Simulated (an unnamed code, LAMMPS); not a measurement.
# Hybrid functionals on liquid Na2CO3 at 1100 K (174 atoms)

Aim: see how levels and forces of liquid Na2CO3 at 1100 K (174 atoms) change from semilocal to hybrid functionals, and at what cost.

Calculated with the unnamed code; Kohn-Sham DFT, PBE, PAW (set soft_2), plane waves.

This is a report of a sequence of runs, with most program output left out.

### Step 1. Set-up

The cell holds 174 atoms: 29 C, 87 O and 58 Na. Cell: a = 13.697 Å, b = 13.697 Å, c = 13.697 Å, α = 90.0°, β = 90.0°, γ = 90.0°. 58 Na+, 29 CO3 2- placed at random, at 1.99 g/cm³; overlaps pushed apart, then 10 ps at 1500 K with harmonic planar carbonate ions with charges +1 on C and -1 on O; Joung-Cheatham ions (J. Phys. Chem. B 112, 9020 (2008)); charges of ions scaled by 0.8. Snapshot after 20 ps at 1100 K and fixed volume. The starting density is a measured one.

What the set-up can't give: The starting topology of bonds comes from the classical model, and needn't be the one that DFT or experiment would give. The Brillouin zone is sampled at Γ only, in a cell whose shortest periodic width is 14 Å.

### Step 2. The classical run that made the cell

A classical potential supplies the starting structure, since it reaches far longer times than DFT.

This step: classical MD, harmonic planar carbonate ions with charges +1 on C and -1 on O; Joung-Cheatham ions (J. Phys. Chem. B 112, 9020 (2008)); charges of ions scaled by 0.8 (LAMMPS 22 Jul 2025 - Update 4).

Contents of in.lmp:

```
# liquid Na2CO3
units real
atom_style full
boundary p p p
bond_style harmonic
angle_style harmonic
dihedral_style opls
improper_style harmonic
special_bonds lj 0 0 0.5 coul 0 0 0.75
read_data data.lmp
neigh_modify delay 0 every 1 check yes one 4000
comm_modify cutoff 12.0
timestep 0.5
thermo_style custom step time temp pe press density
thermo_modify norm yes
# push overlapping molecules apart
pair_style soft 2.6
pair_coeff * * 0.0
variable a equal ramp(1,60)
fix ad all adapt 1 pair soft a * * v_a
velocity all create 1500 57341 mom yes dist gaussian
fix lim all nve/limit 0.03
fix lan all langevin 1500 1500 50 57342 zero yes
thermo 1000
run 3000 post no
unfix ad
pair_style lj/cut/coul/long 9.0
pair_modify mix arithmetic tail yes
pair_coeff 1 1 0.0860 3.4000   # C
pair_coeff 2 2 0.1553 3.1660   # O
pair_coeff 3 3 0.3526 2.1595   # Na
kspace_style pppm 1.0e-4
thermo 100
minimize 1e-5 1e-3 300 3000
# [... 15 lines left out ...]
compute msd all msd com yes
thermo 5000
fix md all nvt temp 1100 1100 100
run 20000 post no
print "== T1100: mean square displacement over the hold $(c_msd[4]:%.2f) A^2"
unfix md
uncompute msd
write_dump all custom T1100.dump id type xs ys zs modify sort id
```

On the command line:

```console
$ lmp -in in.lmp -log none -nocite
```

The input also reads data.lmp (atoms, bonds and types; not printed here).

### Step 3. Plane-wave single point

The first run fixes the reference, at a cutoff of 420 eV.

Contents of input.yaml:

```yaml
crystal:
  lattice:
    - [13.69749, 0.0, 0.0]
    - [0.0, 13.69749, 0.0]
    - [0.0, 0.0, 13.69749]
  atoms:
    - { symbol: C, position: [0.2825, 0.21528, 0.88177] }
    - { symbol: O, position: [0.21869, 0.27806, 0.86024] }
    - { symbol: O, position: [0.25829, 0.14643, 0.93942] }
    - { symbol: O, position: [0.37326, 0.2223, 0.84658] }
    - { symbol: C, position: [0.70584, 0.29679, 0.52816] }
    - { symbol: O, position: [0.76314, 0.28848, 0.45488] }
    - { symbol: O, position: [0.74821, 0.31032, 0.60997] }
    - { symbol: O, position: [0.61168, 0.31981, 0.52471] }
    - { symbol: C, position: [0.33426, 0.50231, 0.98039] }
    - { symbol: O, position: [0.3749, 0.43167, 0.02285] }
    - { symbol: O, position: [0.31194, 0.48636, 0.88638] }
    - { symbol: O, position: [0.30862, 0.57478, 0.02605] }
    - { symbol: C, position: [0.47647, 0.84791, 0.61569] }
    - { symbol: O, position: [0.49021, 0.75583, 0.62483] }
    - { symbol: O, position: [0.40853, 0.88036, 0.56149] }
    - { symbol: O, position: [0.54597, 0.89331, 0.64668] }
    - { symbol: C, position: [0.96063, 0.66217, 0.23973] }
    - { symbol: O, position: [0.04564, 0.6304, 0.21346] }
    - { symbol: O, position: [0.95947, 0.69742, 0.31994] }
    - { symbol: O, position: [0.89294, 0.68188, 0.17953] }
    - { symbol: C, position: [0.07845, 0.37486, 0.55929] }
    - { symbol: O, position: [0.10282, 0.31506, 0.49767] }
    - { symbol: O, position: [0.12658, 0.42649, 0.61603] }
    - { symbol: O, position: [0.98531, 0.38837, 0.57522] }
    - { symbol: C, position: [0.42351, 0.48608, 0.618] }
    - { symbol: O, position: [0.49353, 0.51802, 0.56039] }
    - { symbol: O, position: [0.3415, 0.46054, 0.57652] }
    - { symbol: O, position: [0.43351, 0.49846, 0.70781] }
    - { symbol: C, position: [0.61558, 0.28648, 0.05588] }
    - { symbol: O, position: [0.52172, 0.26757, 0.04517] }
    - { symbol: O, position: [0.64439, 0.22872, 0.13076] }
    - { symbol: O, position: [0.65722, 0.28096, 0.96863] }
    [... 136 atom lines left out ...]
    - { symbol: Na, position: [0.95949, 0.99422, 0.6847] }
    - { symbol: Na, position: [0.48184, 0.23383, 0.50985] }
    - { symbol: Na, position: [0.18087, 0.4082, 0.96669] }
    - { symbol: Na, position: [0.70376, 0.81901, 0.61055] }
    - { symbol: Na, position: [0.75911, 0.08534, 0.14745] }
    - { symbol: Na, position: [0.40102, 0.69883, 0.4965] }
kpoints:
  mp_grid: { grid: [1, 1, 1] }
hamiltonian:
  xc: pbe
scf:
  occupations: { method: fixed }
output:
  forces: true
  stress: true
  populations: true
  dos:
    method: { smearing: { sigma: 0.08 } }
    de: 0.1
    projected: { site_lists: { C: [C], Na: [Na], O: [O] } }
  eigenvalues: true
  write_density: true
  write_potential: true
  volumetric_format: npy
```

On the command line:

```console
$ dft run input.yaml --threads 6 --pin off --max-ram 102400MiB --backend cuda --events-out ev --progress --plain --runs-dir out
```

Run time: 4.4 s. Hardware: 1 × NVIDIA H100 80GB HBM3 with 6 threads of AMD EPYC 7R13 (Zen 3), shared host; peak memory 1.4 GiB.

That memory is the host's; the program planned up to 7.1 GiB on the GPU.

The program notes that the exchange-correlation potential is rough where the density is thin.

The run gave:

| Property | Result |
| --- | --- |
| free energy | -142895.2938 eV |
| free energy per atom | -821.2373 eV/atom |
| SCF cycles | 11 |
| pressure | 6.177 GPa |
| r.m.s. force component | 2.368 eV/Å |
| longest force | 12.94 eV/Å |
| Fermi energy | 3.544 eV |
| gap (highest filled to lowest empty level) | 0.9234 eV |
| spilling of the projection | 0.006944 |

The r.m.s. force component of 2.4 eV/Å and the pressure of 6.2 GPa set the scale for the differences below.

### Step 4. Functional HSE06

HSE06 mixes in a quarter of exact exchange at short range, which counters self-interaction, at a higher cost.

This step: Kohn-Sham DFT, HSE06, PAW (set soft_2), plane waves (unnamed code).

Changes to input.yaml since step 3:

```diff
@@ -10,3 +10,3 @@
 hamiltonian:
-  xc: pbe
+  xc: hse06
 scf:
@@ -22,4 +22 @@
   eigenvalues: true
-  write_density: true
-  write_potential: true
-  volumetric_format: npy
```

Run time: 2.2 min. Hardware: 1 × NVIDIA H100 80GB HBM3 with 6 threads; peak memory 8.8 GiB.

That memory is the host's; the program planned up to 9.3 GiB on the GPU.

The program notes that the exchange threshold is loose for the stress and the SCF threshold is loose for the stress.

Forces differ from the reference by 420 meV/Å r.m.s., 18 % of their size; the pressure by -3.0 GPa and the gap by +1.6 eV. It took 2.2 min and 21 cycles; the reference's time can't be set against it, since the two runs asked for unlike analyses.

Numbers from this run:

```
free energy                                      : -142887.1271 eV
free energy per atom                             : -821.1904 eV/atom
SCF cycles                                       : 21
pressure                                         : 3.146 GPa
r.m.s. force component                           : 2.226 eV/Å
longest force                                    : 12.06 eV/Å
Fermi energy                                     : 2.3 eV
gap (highest filled to lowest empty level) : 2.483 eV
spilling of the projection                       : 0.00699
```

Length of the force by element and coordination:

| element | coordination | atoms | mean length of the force (eV/Å) | spread | least | most |
| --- | --- | --- | --- | --- | --- | --- |
| C | all | 29 | 4.78 | 1.92 | 2.01 | 10.6 |
| Na | all | 58 | 0.689 | 0.305 | 0.113 | 1.43 |
| Na | 2 | 1 | 0.479 | 0 | 0.479 | 0.479 |
| Na | 3 | 2 | 0.541 | 0.153 | 0.388 | 0.694 |
| Na | 4 | 7 | 0.748 | 0.334 | 0.220 | 1.30 |
| Na | 5 | 21 | 0.716 | 0.335 | 0.177 | 1.43 |
| Na | 6 | 19 | 0.619 | 0.273 | 0.113 | 1.14 |
| Na | 7 | 7 | 0.790 | 0.263 | 0.264 | 1.13 |
| Na | 8 | 1 | 0.818 | 0 | 0.818 | 0.818 |
| O | all | 87 | 3.89 | 2.31 | 0.469 | 12.1 |
| O | 3 | 7 | 3.60 | 1.81 | 1.95 | 7.18 |
| O | 4 | 35 | 4.01 | 2.21 | 1.45 | 12.1 |
| O | 5 | 32 | 3.65 | 2.35 | 0.469 | 9.66 |
| O | 6 | 13 | 4.31 | 2.61 | 1.47 | 10.7 |

Löwdin charges by element and coordination (they lack the spilled electrons, 0.047 e an atom on average):

| element | coordination | atoms | mean charge (e) | spread | least | most |
| --- | --- | --- | --- | --- | --- | --- |
| C | all | 29 | 0.706 | 0.0224 | 0.67 | 0.767 |
| Na | all | 58 | 0.808 | 0.0155 | 0.785 | 0.850 |
| Na | 2 | 1 | 0.849 | 0 | 0.849 | 0.849 |
| Na | 3 | 2 | 0.825 | 0.0074 | 0.818 | 0.833 |
| Na | 4 | 7 | 0.817 | 0.0146 | 0.803 | 0.850 |
| Na | 5 | 21 | 0.806 | 0.0126 | 0.791 | 0.838 |
| Na | 6 | 19 | 0.803 | 0.0116 | 0.786 | 0.836 |
| Na | 7 | 7 | 0.811 | 0.0205 | 0.785 | 0.843 |
| Na | 8 | 1 | 0.821 | 0 | 0.821 | 0.821 |
| O | all | 87 | -0.681 | 0.0373 | -0.763 | -0.607 |
| O | 3 | 7 | -0.693 | 0.0328 | -0.743 | -0.631 |
| O | 4 | 35 | -0.672 | 0.041 | -0.763 | -0.607 |
| O | 5 | 32 | -0.685 | 0.0343 | -0.757 | -0.622 |
| O | 6 | 13 | -0.690 | 0.0302 | -0.730 | -0.648 |

States in the cell by windows of 1 eV, zero at the Fermi level; the larger projections on atomic orbitals stand beside the total:

| from (eV) | to (eV) | total | O p | Na s | C p | O s |
| --- | --- | --- | --- | --- | --- | --- |
| -18 | -11 | 0.0 | 0.0 | 0.0 | 0.0 | 0.0 |
| -11 | -10 | 0.5 | 0.3 | 0.0 | 0.0 | 0.1 |
| -10 | -9 | 39.8 | 22.9 | 1.6 | 0.4 | 10.8 |
| -9 | -8 | 48.9 | 29.5 | 1.0 | 9.0 | 7.1 |
| -8 | -7 | 100.7 | 66.3 | 1.2 | 19.3 | 12.2 |
| -7 | -6 | 42.1 | 27.2 | 0.4 | 9.8 | 4.0 |
| -6 | -5 | 0.0 | 0.0 | 0.0 | 0.0 | 0.0 |
| -5 | -4 | 13.5 | 12.7 | 0.6 | 0.0 | 0.0 |
| -4 | -3 | 104.6 | 99.8 | 2.7 | 0.3 | 0.3 |
| -3 | -2 | 103.7 | 100.6 | 1.1 | 0.3 | 0.2 |
| -2 | -1 | 49.4 | 48.5 | 0.3 | 0.1 | 0.1 |
| -1 | 0 | 17.4 | 17.1 | 0.1 | 0.0 | 0.0 |
| 0 | 1 | 1.3 | 1.3 | 0.0 | 0.0 | 0.0 |
| 1 | 2 | 0.0 | 0.0 | 0.0 | 0.0 | 0.0 |
| 2 | 3 | 2.6 | 0.2 | 1.8 | 0.1 | 0.3 |
| 3 | 4 | 10.1 | 1.1 | 6.3 | 0.8 | 0.8 |
| 4 | 5 | 22.3 | 2.1 | 14.2 | 1.7 | 1.4 |

The curve was stored every 0.10 eV, coarse against its broadening of 0.08 eV, so these counts are rough.

With fixed occupations the program's Fermi level is the highest filled level; weight inside the gap is the broadening of levels at its edges.

Between -26 and -18 eV lie 414 more states.

The stored curve holds about 936 of the 1160 electrons; the rest, give or take the few that broadening carries across the Fermi level, lie in deeper levels below its range.

The levels nearest the highest filled one (over half full), pooled over k-points and spins:

| level less the highest filled one (eV) | occupation |
| --- | --- |
| -0.938 | 2 |
| -0.884 | 2 |
| -0.829 | 2 |
| -0.770 | 2 |
| -0.491 | 2 |
| 0 | 2 |
| 2.48 | 0 |
| 3.00 | 0 |
| 3.56 | 0 |
| 3.58 | 0 |
| 3.77 | 0 |
| 3.95 | 0 |

### Step 5. Functional r2SCAN (500 eV)

The meta-GGA r2SCAN uses the kinetic energy density as well as the density and its gradient. Besides, the cutoff goes from 420 to 500 eV.

This step: Kohn-Sham DFT, r2SCAN, PAW (set soft_2), plane waves (unnamed code).

Changes to input.yaml since step 4:

```diff
@@ -10,3 +10,3 @@
 hamiltonian:
-  xc: hse06
+  xc: r2scan
 scf:
```

It took 6.9 s on 1 × NVIDIA H100 80GB HBM3 with 6 threads; peak memory 1.7 GiB; 12 s of CPU time.

That memory is the host's; the program planned up to 8.5 GiB on the GPU.

Forces differ from the reference by 224 meV/Å r.m.s., 9.4 % of their size; the pressure by -2.7 GPa and the gap by +0.45 eV. It took 6.9 s and 11 cycles; the reference's time can't be set against it, since the two runs asked for unlike analyses.

### Step 6. Functional LDA

LDA has no gradient correction and tends to overbind.

This step: Kohn-Sham DFT, LDA, PAW (set soft_2), plane waves (unnamed code).

Changes to input.yaml since step 5:

```diff
@@ -10,3 +10,3 @@
 hamiltonian:
-  xc: r2scan
+  xc: lda
 scf:
```

The job ended after 4.8 s (1 × NVIDIA H100 80GB HBM3 with 6 threads; peak memory 1.4 GiB).

That memory is the host's; the program planned up to 7.1 GiB on the GPU.

Forces differ from the reference by 321 meV/Å r.m.s., 14 % of their size; the pressure by -4.8 GPa and the gap by -0.13 eV.

### Step 7. Functional HSE06, support functions

HSE06 mixes in a quarter of exact exchange at short range, which counters self-interaction, at a higher cost. Besides, the program derives a nominal cutoff of 464 eV for this run, against the reference's 420 and the basis becomes support functions.

This step: Kohn-Sham DFT, HSE06, PAW (set soft_2), localised support functions (medium) (unnamed code).

input.yaml, the sections that differ from step 6:

```yaml
hamiltonian:
  xc: hse06
scf:
  occupations: { method: fixed }
  eigensolver: { kind: { support_functions: { accuracy: medium } } }
  max_iter: 150
output:
  forces: true
  stress: true
  populations: true
  dos:
    method: { smearing: { sigma: 0.08 } }
    de: 0.1
    projected: { site_lists: { C: [C], Na: [Na], O: [O] } }
# crystal, kpoints: as in step 6
```

The job ended after 31 s (1 × NVIDIA H100 80GB HBM3 with 6 threads; peak memory 3.4 GiB; 63 s of CPU time).

That memory is the host's; the program planned up to 16.6 GiB on the GPU.

The program notes that the band table was not solved further than the SCF left it and it switched symmetry off.

Keys that differ from the reference: hamiltonian.xc = "hse06", support_functions.accuracy = "medium" and scf.max_iter = 150.

Forces differ from the reference by 425 meV/Å r.m.s., 18 % of their size; the pressure by -3.1 GPa and the gap by +1.6 eV. It took 31 s and 15 cycles; the reference's time can't be set against it, since the two runs asked for unlike analyses. The two runs also began from different starting densities, which bears on cycles and time. Against plane waves with the same functional the forces differ by 6.3 meV/Å r.m.s.

### Step 8. Functional PBE0

PBE0 mixes in a quarter of exact exchange at all ranges.

This step: Kohn-Sham DFT, PBE0, PAW (set soft_2), plane waves (unnamed code).

input.yaml, the sections that differ from step 7:

```yaml
hamiltonian:
  xc: pbe0
scf:
  occupations: { method: fixed }
output:
  forces: true
  stress: true
  populations: true
  dos:
    method: { smearing: { sigma: 0.08 } }
    de: 0.1
    projected: { site_lists: { C: [C], Na: [Na], O: [O] } }
  eigenvalues: true
# crystal, kpoints: as in step 7
```

The job ended after 2.5 min (1 × NVIDIA H100 80GB HBM3 with 6 threads; peak memory 8.8 GiB).

That memory is the host's; the program planned up to 9.3 GiB on the GPU.

Forces differ from the reference by 422 meV/Å r.m.s., 18 % of their size; the pressure by -3.1 GPa and the gap by +2.3 eV. It took 2.5 min and 23 cycles; the reference's time can't be set against it, since the two runs asked for unlike analyses.

### Step 9. Functional PBEsol

PBEsol restores the gradient expansion of exchange for slowly varying densities and usually gives shorter bonds in solids than PBE.

This step: Kohn-Sham DFT, PBEsol, PAW (set soft_2), plane waves (unnamed code).

Changes to input.yaml since step 8:

```diff
@@ -10,3 +10,3 @@
 hamiltonian:
-  xc: pbe0
+  xc: pbesol
 scf:
```

Wall time 5 s (1 × NVIDIA H100 80GB HBM3 with 6 threads); peak memory 1.4 GiB.

That memory is the host's; the program planned up to 7.1 GiB on the GPU.

Forces differ from the reference by 117 meV/Å r.m.s., 4.9 % of their size; the pressure by -1.7 GPa and the gap by +0.011 eV.

### Step 10. Functional B3LYP

B3LYP mixes in a fifth of exact exchange at all ranges, with LYP correlation.

This step: Kohn-Sham DFT, B3LYP, PAW (set soft_2), plane waves (unnamed code).

Changes to input.yaml since step 9:

```diff
@@ -10,3 +10,3 @@
 hamiltonian:
-  xc: pbesol
+  xc: b3lyp
 scf:
```

Elapsed: 2.1 min, on 1 × NVIDIA H100 80GB HBM3 with 6 threads; peak memory 8.8 GiB; 9 min of CPU time.

That memory is the host's; the program planned up to 9.3 GiB on the GPU.

Forces differ from the reference by 319 meV/Å r.m.s., 13 % of their size; the pressure by -2.1 GPa and the gap by +1.9 eV. It took 2.1 min and 21 cycles; the reference's time can't be set against it, since the two runs asked for unlike analyses.

### Step 11. Cost against change

Differences are against the plane-wave reference (Kohn-Sham DFT, PBE, PAW (set soft_2), plane waves), whose r.m.s. force component is 2.37 eV/Å. Times are for 1 × NVIDIA H100 80GB HBM3 with 6 threads of AMD EPYC 7R13 (Zen 3), shared host. The reference's time includes grids, which some other runs skip.

| run | Δ force, r.m.s. (meV/Å) | share of r.m.s. force (%) | Δ pressure (GPa) | Δ gap (eV) | cycles | time | host memory (GiB) | planned on the GPU (GiB) |
| --- | --- | --- | --- | --- | --- | --- | --- | --- |
| reference | - | - | - | - | 11 | 4.4 s | 1.4 | 7.1 |
| functional HSE06 | 420 | 17.7 | -3.03 | 1.56 | 21 | 2.2 min | 8.8 | 9.3 |
| functional r2SCAN (500 eV) | 224 | 9.45 | -2.67 | 0.448 | 11 | 6.9 s | 1.7 | 8.5 |
| functional LDA | 321 | 13.6 | -4.83 | -0.130 | 11 | 4.8 s | 1.4 | 7.1 |
| functional HSE06, support functions | 425 | 17.9 | -3.06 | 1.56 | 15 | 31 s | 3.4 | 17 |
| functional PBE0 | 422 | 17.8 | -3.07 | 2.33 | 23 | 2.5 min | 8.8 | 9.3 |
| functional PBEsol | 117 | 4.94 | -1.70 | 0.0111 | 12 | 5 s | 1.4 | 7.1 |
| functional B3LYP | 319 | 13.5 | -2.12 | 1.87 | 21 | 2.1 min | 8.8 | 9.3 |

(Continued in part 2 of 2.)

[Logs are printed without paths, hosts, clocks, repeated set-up lines and the standing remarks that a program may print on its own settings, such as how far it seeks lower states.]

[Hosts, paths, dates, database ids (printed as entryN), source tags and the programs' standing remarks are cut or masked in the printed files.]
